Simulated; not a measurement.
# The vacancy V_Ge in ThGeO4 (I4_1/amd) at charge −3, part 2 of 2

Aim: the structure, spin and electronic states of V_Ge in ThGeO4 (I4_1/amd) with charge −3. The model is a cell of 48 host atoms with 1 Ge taken out.

Plane-wave PAW DFT, PBEsol; relaxation and single points of a defect supercell at fixed charge in a uniform background.

So far: The structure; Relaxation, PBEsol.

**3. Single point on the relaxed structure**

Level of this step: plane-wave PAW DFT, PBEsol; single point of a charged defect supercell on the structure relaxed with PBEsol.

Defect states can disperse in a cell of this size, so the energy is taken again at a 2×2×2 shifted mesh, on the relaxed structure. This run also reports how far each state near the gap is spread, and the spin density at the nuclei.

The sampling is now a 2×2×2 shifted mesh.

Input file qm3_M1.point/input.yaml:

```yaml
crystal:
  checkpoint: "../qm3_M1.relax.run"
  host: checkpoint
total_charge: -3
basis:
  ecutwfc: 420
  xc_grid: 2
hamiltonian:
  xc: pbesol
kpoints:
  mp_grid: { grid: [2, 2, 2], shift: [0.5, 0.5, 0.5] }
magnetization:
  spin_polarized: true
  initial_magnetization: 1
  spin_locking: { lock_magnetization: hard }
scf:
  occupations: { method: fermi_dirac, width: 0.01 }
  max_iter: 60
output:
  forces: true
  eigenvalues: true
  charged_corrections:
    epsilon: [3.93, 3.93, 4.27]
    static_epsilon: [14.55, 14.55, 13.71]
    defect_position: [0.5, 0.5, 0.5]
  eigenstates: { localisation: true }
  populations: true
  efg: {}
checkpoint:
  read: "../qm3_M1.relax.run"
  write: "../qm3_M1.point.run"
  compress: false
  write_wavefunctions: false
  write_every: 100000
```

On the command line:

```bash
$ dft run input.yaml --threads 4 --pin off --max-ram 7536MiB --backend cpu --events-out ev --progress --plain --runs-dir out
```

Numbers of over 12 decimals in the logs are rounded to 6 here.

Output:

```text
[...]
crystal.checkpoint: the structure is that of <dir>, a `relax` run, at its step 8: its result, under pbesol at a charge of -3 e; 47 atoms read, 0 with a starting moment; crystal.structure_sha256 for this input is
Th: projections on atomic orbitals take those of the free atom [Xe 4f14 5d10] 5f0 6s2 6p6 6d2 7s2, of charge +0.00 (hamiltonian.pseudopotentials.projection_atoms); [...]
Th: output.efg is read without spin–orbit coupling, which moves field gradients at and beside such atoms by some per cent and up to a factor of two; PAW files take it under magnetization.noncollinear and magnetization.spin_orbit
[...]
Crystal: 47 atoms, lattice volume = 684.155 Å³
Basis set: ecut = 420 eV, 13357 PW (Γ), exchange–correlation on 144×144×144 points (8 copies of the dense FFT grid, shifted against one another)
Bands: 242, of which v1, the nominal top of the filled ones, is band 195 counted from 1 (194 counted from 0)
Symmetry: 1 space group operations
[...]
k-points: 4 of 8 (time reversal used)
[...]
Stability of the state it starts from, as read at its close in the collinear treatment: not read negative (Ritz values of 1 − χ₀K, real part plus size of imaginary part, from 0.96 to 1.0, by its mixing steps under no symmetry); [...]
Starting moments: Σ|m| = 1 μB on 47 of 47 sites; this step starts from the density that it was given
[...]
iter 1 solved again at ethr=3.64e-6 eV; its pass at ethr=3.10e-3 eV (dr2=1.41e-2 eV) is discarded
SCF iter   1: F=—  HF=-152189.878693 eV  |F-HF|=—  |Δ(HF+E_count)|=         —  Δρ=1.66e-3 (↑2.43e-4 ↓1.66e-3)  dr2=1.36e-2  dr2_m=4.21e-3  M=1.000 μB ∫|m|=1.096 μB  β_m=0.30  ethr=3.64e-6  ⟨swp⟩=5.0  Hψ=12617  notcnv=0
[...]
spin=Collinear: Kerker preconditioning applied to the charge; magnetization (m = ρ↑ − ρ↓) channel mixes plain (no charge-response kernel on spin).
SCF iter   2: F=—  HF=-152189.878123 eV  |F-HF|=—  |Δ(HF+E_count)|=   5.70e-4  Δρ=1.16e-3 (↑2.23e-4 ↓1.16e-3)  dr2=6.30e-3  dr2_m=2.30e-3  M=1.000 μB ∫|m|=1.094 μB  β_m=0.55  ethr=3.50e-6  ⟨swp⟩=2.0  Hψ=2038  notcnv=0
[...]
SCF iter  19: F=-152189.878430 eV  HF=-152189.878430 eV  |F-HF|=3.32e-9  |Δ(HF+E_count)|=  3.20e-10  Δρ=5.80e-7 (↑5.16e-8 ↓5.80e-7)  dr2=3.94e-9  dr2_m=5.16e-10  M=1.000 μB ∫|m|=1.090 μB  ethr=1.96e-12  ⟨swp⟩=2.0  Hψ=3486  notcnv=0
SCF 1 converged in 19 iterations: F = -152189.878430 eV  dr2 = 3.94e-9
[...]
SCF converged after 19 iterations
[...]
Magnetization: 1.0000 μB (195.0000 up, 194.0000 down)
Absolute magnetization: 1.0945 μB (∫|ρ↑−ρ↓|, with the PAW one-centre terms)
[...]
Per-site moments (μB) at R_I (Å): [(9.381517071133544e-6, 0.955764), (-0.000113521, 0.929103), (1.023948184511891e-6, 0.955229), [... 44 left out ...]
Free energy (F): -152189.878430 eV
[...]
Internal energy: -152189.868012 eV  (E = F + TS)
E sigma→0 (E₀):  -152189.873221 eV
Entropy (-TS):   -0.010418 eV (-0.222 meV/atom)
Fermi energy:    7.877573 (↑ 9.595640, ↓ 7.877573) eV
[...]
--- Forces (eV/Å), atoms counted from 1 ---
  atom   1  Th    -0.00131275    -0.00212205     0.00209558
  atom   2  Th     0.00043289     0.00741144    -0.01075301
  [... 1 atom left out ...]
  atom   4  Th     0.00253121     0.00148548     0.02016561
  [... 13 atoms left out ...]
  atom  18  O     -0.04191543    -0.03172556    -0.02517936
  [... 1 atom left out ...]
  atom  20  O     -0.00299188     0.00975684    -0.01193728
  [... 4 atoms left out ...]
  atom  25  O      0.00185186    -0.01166973    -0.01618425
  [... 3 atoms left out ...]
  atom  29  O      0.04173666     0.02793863    -0.02330788
  [... 3 atoms left out ...]
  atom  33  O     -0.03109867    -0.04417452     0.02255469
  [... 5 atoms left out ...]
  atom  39  O      0.01203611    -0.00470663     0.01405852
  [... 2 atoms left out ...]
  atom  42  O     -0.01374490     0.00744152     0.01355150
  [... 3 atoms left out ...]
  atom  46  O      0.03594001     0.04217920     0.02126545
  [... 1 atom left out ...]
  max |Σ_I F_I| component: 7.19e-5 eV/Å
--- PAW observables at the nuclei: V_zz in 10²¹ V/m², potentials from the cell's mean, atoms counted from 1 ---
  [... 2 lines on atoms farther from the defect left out ...]
  atom   2  Th V_zz =   +12.814021   η = 0.6342   by run symmetry: allowed
            electrostatic potential = -20415.028254 V   contact ρ = 31035313.431348 e/Å³   contact ρ_s (e/Å³): all electrons -0.269770, valence -0.299293
  [... 2 lines on atoms farther from the defect left out ...]
  atom   4  Th V_zz =   +12.895838   η = 0.6137   by run symmetry: allowed
[...]
atom  18  O  V_zz =    +3.077427   η = 0.5334   by run symmetry: allowed
[...]
atom  20  O  V_zz =    +8.409251   η = 0.0767   by run symmetry: allowed
[...]
atom  25  O  V_zz =    +8.403625   η = 0.0784   by run symmetry: allowed
[...]
atom  29  O  V_zz =    +3.053135   η = 0.5402   by run symmetry: allowed
[...]
atom  33  O  V_zz =    +2.965535   η = 0.5611   by run symmetry: allowed
[...]
atom  39  O  V_zz =    +8.401139   η = 0.0800   by run symmetry: allowed
[...]
atom  42  O  V_zz =    +8.402810   η = 0.0785   by run symmetry: allowed
[...]
atom  46  O  V_zz =    +2.968414   η = 0.5622   by run symmetry: allowed
[...]
F Makov-Payne    = n/a  (the rows are of the electrons' constant alone; dft place-levels tells what screens the charge)
[...]
--- Band table (eV; the first three rows and the last of 8) ---
[...]
[... further k-points left out ...]
--- Löwdin populations: 47 sites ---
  site symbol       q [e]    m [muB]
     0     Th     10.9237    -0.0002
     1     Th     10.9670    -0.0111
  [... 1 atom left out ...]
     3     Th     10.9670    -0.0109
  [... 13 atoms left out ...]
    17      O      6.4293     0.1694
  [... 1 atom left out ...]
    19      O      6.6337     0.0141
  [... 4 atoms left out ...]
    24      O      6.6338     0.0143
  [... 3 atoms left out ...]
    28      O      6.4294     0.1685
  [... 3 atoms left out ...]
    32      O      6.4297     0.1659
  [... 5 atoms left out ...]
    38      O      6.6336     0.0145
  [... 2 atoms left out ...]
    41      O      6.6337     0.0143
  [... 3 atoms left out ...]
    45      O      6.4295     0.1658
  [... 1 atom left out ...]
  spilling = 0.004120 (of n_electrons = 389.000000)
```

It took 3 min on 4 threads of Arm Neoverse V1, shared host; peak memory 3.6 GiB.

Under PBEsol at a 2×2×2 shifted mesh the largest force component on this structure is 0.11 eV/Å, so it isn't at rest in these settings.

From eigenstates.tsv, first k-point; energies on the run's zero. The participation number counts the atoms that a state is spread over, of 47; bands count from 0.

```tsv
spin	band	energy (eV)	occupation	participation	largest share on	share
down	188	7.279	1.00	9.5	O18	0.16
down	189	7.329	1.00	13.6	O18	0.14
down	190	7.412	1.00	12.0	O46	0.16
down	191	7.504	1.00	9.6	O29	0.18
down	192	7.643	1.00	12.1	O33	0.15
down	193	7.841	0.98	10.7	O33	0.15
down	194	7.898	0.12	10.3	O18	0.15
down	195	11.558	0.00	40.6	Ge14	0.05
down	196	12.258	0.00	12.1	Th1	0.22
down	197	12.297	0.00	16.2	Th3	0.20
down	198	12.459	0.00	11.7	Th3	0.19
up	189	7.221	1.00	11.1	O18	0.18
up	190	7.243	1.00	10.8	O46	0.17
up	191	7.397	1.00	10.4	O29	0.17
up	192	7.464	1.00	12.5	O33	0.14
up	193	7.610	1.00	14.0	O29	0.16
up	194	7.623	1.00	13.5	O46	0.15
up	195	11.552	0.00	40.7	Ge14	0.05
up	196	12.254	0.00	12.4	Th1	0.22
up	197	12.291	0.00	15.8	Th3	0.21
up	198	12.454	0.00	11.8	Th3	0.19
up	199	12.511	0.00	9.8	Th1	0.26
```

Valence electrons by atom (Löwdin), nearest atoms first, with the excess over far atoms of the same element, which can also hold differences between inequivalent host sites (the log counts sites from 0):

```tsv
atom	distance from the centre (Å)	electrons	excess
O33	2.01	6.430	-0.221
O29	2.01	6.429	-0.222
O46	2.01	6.430	-0.222
O18	2.01	6.429	-0.222
Th4	3.11	10.967	0.043
Th2	3.11	10.967	0.043
O42	3.62	6.634	-0.017
O20	3.62	6.634	-0.017
```

The largest moments in the atoms' spheres: O18 0.16, O29 0.16, O33 0.15, O46 0.15, O31 0.03, O16 0.03 μB.

Isotropic hyperfine couplings from the contact spin densities (Fermi contact term with core polarisation, no dipolar part), the largest:

```tsv
atom	isotope	distance from the centre (Å)	contact spin density (e/Å³)	A (MHz)
Th5	229Th	3.92	1.53	32.7
Th7	229Th	3.93	1.53	32.7
Th6	229Th	3.92	1.51	32.2
Th8	229Th	3.93	1.50	32.0
O18	17O	2.01	0.0716	-6.4
O29	17O	2.01	0.0709	-6.4
O46	17O	2.01	0.0697	-6.3
O33	17O	2.01	0.0693	-6.2
Th2	229Th	3.11	-0.270	-5.8
Th4	229Th	3.11	-0.262	-5.6
```

From the caveats of place-levels on the PBEsol run of this state at a 2×2×2 shifted mesh, each cut to its opening words:

- charge −3 (1 μB): it parts from the run at its places by a charge that spreads by about 3.5 Å along one vector (1.4 Å or more is wide), by its potential at epsilon [3.93, 3.93, [...]
- charge −3 (1 μB): its alignment with the host at atomic sites is doubtful: the cell is too small to show whether the defect's potential has decayed: take a larger one

**4. What came out**

```json
{
 "charge": "−3",
 "total moment": "1.00 μB, locked in the input",
 "energy gained in the first finished relaxation of this state as set up": "3.89 eV, from the randomly displaced start",
 "largest displacement from the ideal sites": "0.26 Å",
 "atoms nearest to the centre": "O 2.01, O 2.01, O 2.01, O 2.01, Th 3.11, Th 3.11 Å",
 "states at the filling edge": "filled in part",
 "largest moment in an atom's sphere": "0.16 μB on O18; 3 others come within a tenth of that"
}
```

At charge −3 the cell relaxes by 3.89 eV from its start (a figure that depends in part on that start) in its first finished relaxation; after the last one (PBEsol) atoms stand up to 0.26 Å from the ideal sites. place-levels (PBEsol) holds charge −3 at 1 μB, and puts (−2/−3) at 0.94 eV and (−3/−4) at 1.03 eV above the valence top, with a gap of 3.90 eV. The energy fell by 3.888 eV from the randomly displaced start; against the sites as typed, O33 ends farthest off, by 0.26 Å, once the mean shift is taken out. Against a neutral run at the same places, place-levels reads the difference in charge as wide (3.50 Å where it is widest against the cell, wide from 1.40 Å); the carrier so read can be that of either run. Under PBEsol at a 2×2×2 shifted mesh, some levels at the filling edge are filled in part, under a smearing of 0.01 eV. What this leaves open: PBEsol makes the gap too small and tends to spread out bound carriers; spin–orbit coupling, which can matter with heavy atoms, is left out; force components of up to 0.11 eV/Å remain in a run at the final settings.

[Logs are printed without paths, hosts, clocks, repeated set-up lines and the standing remarks that a program may print on its own settings, such as how far it seeks lower states.]

[Hosts, paths, dates, database ids (printed as entryN), source tags and the programs' standing remarks are cut or masked in the printed files.]

[A defect's name tells the site on which it was built; relaxed atoms can leave that site.]

[For some hosts the program warned that the k-mesh of the response run may be too coarse for force constants and the static dielectric constant; such warnings are not shown here.]
